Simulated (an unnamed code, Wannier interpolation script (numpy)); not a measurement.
# Strain and the Hall conductivities of HgTe, part 2 of 2

How sensitive is the Hall response of HgTe to the lattice?

unnamed code; PBEsol, plane waves, spinors with spin–orbit coupling; Wannier interpolation.

So far. Step 6 (The Wannier set): The run wrote the overlaps, projections and energies for the next step. Step 8 (SCF on spinors, the unnamed code): The run, held to time reversal, converged; its Fermi energy lies at 8.19 eV on this program's zero.

The database entry behind the starting cell differs from later determinations by our own check (about 0.5 % short), so it need not match the best structure at ambient conditions.

### 9. The Wannier set

Level of this step: PBEsol plane-wave DFT on spinors with spin-orbit coupling, PAW potentials; Wannier functions (unnamed code).

The Wannier step is made anew for this run.

Trial orbitals: Hg 6s, Hg 5d, Te 5s and Te 5p (20 spinor functions). The windows are counted from the Fermi energy of the run before: outer to 10.0 eV above it, frozen to -0.3 eV.

input.yaml

```yaml
crystal:
  lattice:
    - [0.0, 3.27754542, 3.27754542]
    - [3.27754542, 0.0, 3.27754542]
    - [3.27754542, 3.27754542, 0.0]
  atoms:
    - { symbol: Hg, position: [0.0, 0.0, 0.0] }
    - { symbol: Te, position: [0.25, 0.25, 0.25] }
kpoints:
  mp_grid: { grid: [6, 6, 6] }
scf:
  occupations: { method: fermi_dirac, width: 0.05 }
  n_extra_bands: 4
  max_iter: 120
hamiltonian:
  xc: pbesol
magnetization:
  noncollinear: true
  spin_orbit: true
checkpoint:
  read: ck
output:
  wannier:
    kmesh: [4, 4, 4]
    projections:
      - { species: Hg, l: s, shell: 6 }
      - { species: Hg, l: d, shell: 5 }
      - { species: Te, l: s, shell: 5 }
      - { species: Te, l: p, shell: 5 }
    seedname: w
    disentanglement:
      window: [-3.94, 18.19]
      frozen_window: [-3.94, 7.84]
      conv_tol: 1.0e-07
      mix: 1.0
    minimise: true
    conv_tol: 1.0e-05
    max_iter: 1500
    write_tb: true
```

Command:

```sh
$ dft run input.yaml --threads 4 --pin off --max-ram 9216MiB --backend cpu --events-out ev --progress --plain --runs-dir out
```

Numbers of over 12 decimals in the logs are rounded to 6 here.

Output:

```text
[...]
Crystal: 2 atoms, lattice volume = 70.417 Å³
Basis set: ecut = 420 eV, 1363 PW (Γ)
Bands: 40, of which v1, the nominal top of the filled ones, is band 36 counted from 1 (35 counted from 0)
Symmetry: 24 space group operations + 24 with time reversal
[...]
k-points: 16 of 216 (time reversal used)
Projection manifold: j_resolved (fully-relativistic pseudo-atomic orbitals)
[...]
WARN: <dir> 500 periodic images of 478 elements of H(R) lie 4.88e-4 to 1.95e-3 Å beyond their element's nearest image, near the 9.77e-4 Å window within which an element is shared among its images; whether they share it moves the interpolated H(k) by 8.9e-3 eV (Frobenius norm, root mean square over the Brillouin zone); at the model's own mesh points H(k) does not change
[key lines of the parts left out:]
SCF converged after 3 iterations
Magnetization: |M| = 0.0000 μB,  M = (+0.0000, +0.0000, +0.0000) μB
Free energy (F): -20612.335764 eV
Fermi energy:    8.191972 eV
```

Run time: 6.8 s. Hardware: 4 threads of Intel Xeon Platinum 8488C (Sapphire Rapids), shared host; peak memory 0.71 GiB; 20 s of CPU time.

This step gave:

* gauge-invariant spread: 24.20 Å²
* total spread: 27.90 Å²
* line searches of the spread: 46
* subspace iterations: 11
* mean miss of frozen states between mesh points: 0.006550 eV

### 10. Berry-phase sums

The script again builds its own model from the overlaps and sums it.

berry.in

```
seed = w
model = projections
fermi_energy = 8.19197
temperature = 300
threads = 4
electrons = 18
meshes = 24 24 24  56 56 56  84 84 84
reduce_mesh = true
outer_window = -3.94 17.76
frozen_window = -3.94 8.09
subspace_iterations = 15
spread_steps = 150
start = atomic
broadening = 0.1
plane = -0.0 -0.5 -0.5  0 1 0  0 0 1
plane_points = 61
node_window = 0.2
node_mesh = 14
bands_file = bands.tsv
path = 0 0 0  -0.5 -0.5 0  -0.375 -0.375 0.25  -0.375 0 0.375  0 0 0  0 0 0.5
check_window = 0.3
```

Command:

```sh
$ python berry.py berry.in
```

Output:

```text
Wannier interpolation of Berry-phase quantities

 bands 56, functions 20, k-points 64 (4 4 4), neighbours 8
 states in the outer window: 28 to 34; frozen: 16 to 18
 subspace: Omega_I = 24.2051 A^2 after 10 iterations; least singular value of the projections 5.67e-01; spread descent 13 steps; share on the trial orbitals 0.9896
 total spread 31.0873 A^2
   n      centre (A)                     spread (A^2)
   1    0.0000    0.0000    0.0000     2.2915
   2    0.0000    0.0000    0.0000     2.2915
   3    0.0000    0.0000    0.0000     0.7680
   4    0.0000    0.0000    0.0000     0.7680
   5    0.0000    0.0000    0.0000     0.7998
   6    0.0000    0.0000    0.0000     0.7998
[...]
sums are averaged over 48 operations of the point group (24 with time reversal)
 Fermi level of the model for 18 electrons at 300 K: 8.2156 eV (+24 meV from the typed one)

 bands on the path within 0.3 eV of the Fermi level: miss against the run's own, r.m.s. 14.5 meV, largest 59 meV (80 levels)
 model ready after 2 s

 anomalous Hall conductivity at the Fermi level (S/cm)
   mesh            T = 0: yz          zx          xy    |  T: yz          zx          xy       seconds   points summed
   24   24   24          0.0         0.0         0.0  |         0.0         0.0         0.0       2.9     13824
   56   56   56          0.0         0.0         0.0  |         0.0         0.0         0.0       1.4      6656
   84   84   84          0.0         0.0         0.0  |         0.0         0.0         0.0       3.7     18304
 mesh 24 24 24: spin Hall z:xy x:yz y:zx     -20.1     -20.1     -20.1; orbital     -80.7     -80.7     -80.7; Nernst   0.000   0.000   0.000
 mesh 56 56 56: spin Hall z:xy x:yz y:zx     -20.7     -20.7     -20.7; orbital     -81.4     -81.4     -81.4; Nernst   0.000   0.000   0.000
 mesh 84 84 84: spin Hall z:xy x:yz y:zx     -20.4     -20.4     -20.4; orbital     -81.1     -81.1     -81.1; Nernst   0.000   0.000   0.000
 largest part removed by the averaging on the shifted mesh 24 24 24 (noise of model and mesh): ahc 1, shc 3, ohc 2

 at the Fermi level, T = 300 K: states below 18.000, density of states 0.020 /eV a cell
[...]
plasma energies xx yy zz (eV):    0.194    0.194    0.194
[...]
spin Hall conductivity ((hbar/e) S/cm); rows current, columns field
   x         0.0        0.0        0.0
             0.0        0.0      -20.4
             0.0       20.4        0.0
   y         0.0        0.0       20.4
             0.0        0.0        0.0
           -20.4        0.0        0.0
   z         0.0      -20.4        0.0
            20.4        0.0        0.0
             0.0        0.0        0.0
 orbital (atom-centred) Hall conductivity ((hbar/e) S/cm); rows current, columns field
   x         0.0        0.0        0.0
             0.0        0.0      -81.1
             0.0       81.1        0.0
   y         0.0        0.0       81.1
             0.0        0.0        0.0
           -81.1        0.0        0.0
   z         0.0      -81.1        0.0
            81.1        0.0        0.0
             0.0        0.0        0.0
[...]
curvature map on 61 x 61 points: largest |Omega| x y z (A^2)        0.5       12.8       11.9

 touching points of neighbouring bands within 0.2 eV: 7 found (0 s; the search isn't exhaustive)
    k (fractional)              lower band  E-EF (eV)  Chern number
  -0.0589  -0.0589  -0.0588       19       0.106 line or unresolved
  -0.0002   0.0000   0.0000       18      -0.027 line or unresolved
   0.0215   0.0000   0.0215       17      -0.042 line or unresolved
  -0.0510   0.0000  -0.0510       17      -0.112 line or unresolved
   0.0000  -0.0510  -0.0510       17      -0.112 line or unresolved
  -0.0510  -0.0510   0.0000       17      -0.112 line or unresolved
   0.0000   0.0000   0.0000       17      -0.027 line or unresolved

 done after 12 s
```

It took 12 s on 4 threads; peak memory 0.18 GiB; 37 s of CPU time.

The frozen window ends too close to the Fermi energy, so its sums are not taken as properties.

Read from the output:

| Quantity | Value |
| --- | --- |
| least singular value of the projections | 0.5666 |
| miss along the path near the Fermi energy, r.m.s. | 0.01446 eV |
| miss along the path near the Fermi energy, largest | 0.05893 eV |

### 11. What came out

* comparison: none obtained

In words: Fewer than two runs gave values that stand (unstrained: the model missed its limits, axial strain -0.040: the model missed its limits and volume strain +0.060: the model missed its limits), so the series gives no comparison.

[Logs and program files are shortened in this print: banners, set-up blocks, solver, clock and traceback lines can be left out without a mark of their own.]

[Logs are printed without paths, hosts, clocks, repeated set-up lines and the standing remarks that a program may print on its own settings, such as how far it seeks lower states.]

[Hosts, paths, dates, database ids (printed as entryN), source tags and the programs' standing remarks are cut or masked in the printed files.]

[Where a cell is said to come from a database of computed structures, the database is the Materials Project.]

[Lattice constants of own cells that a recipe calls measured were typed without a cited source.]
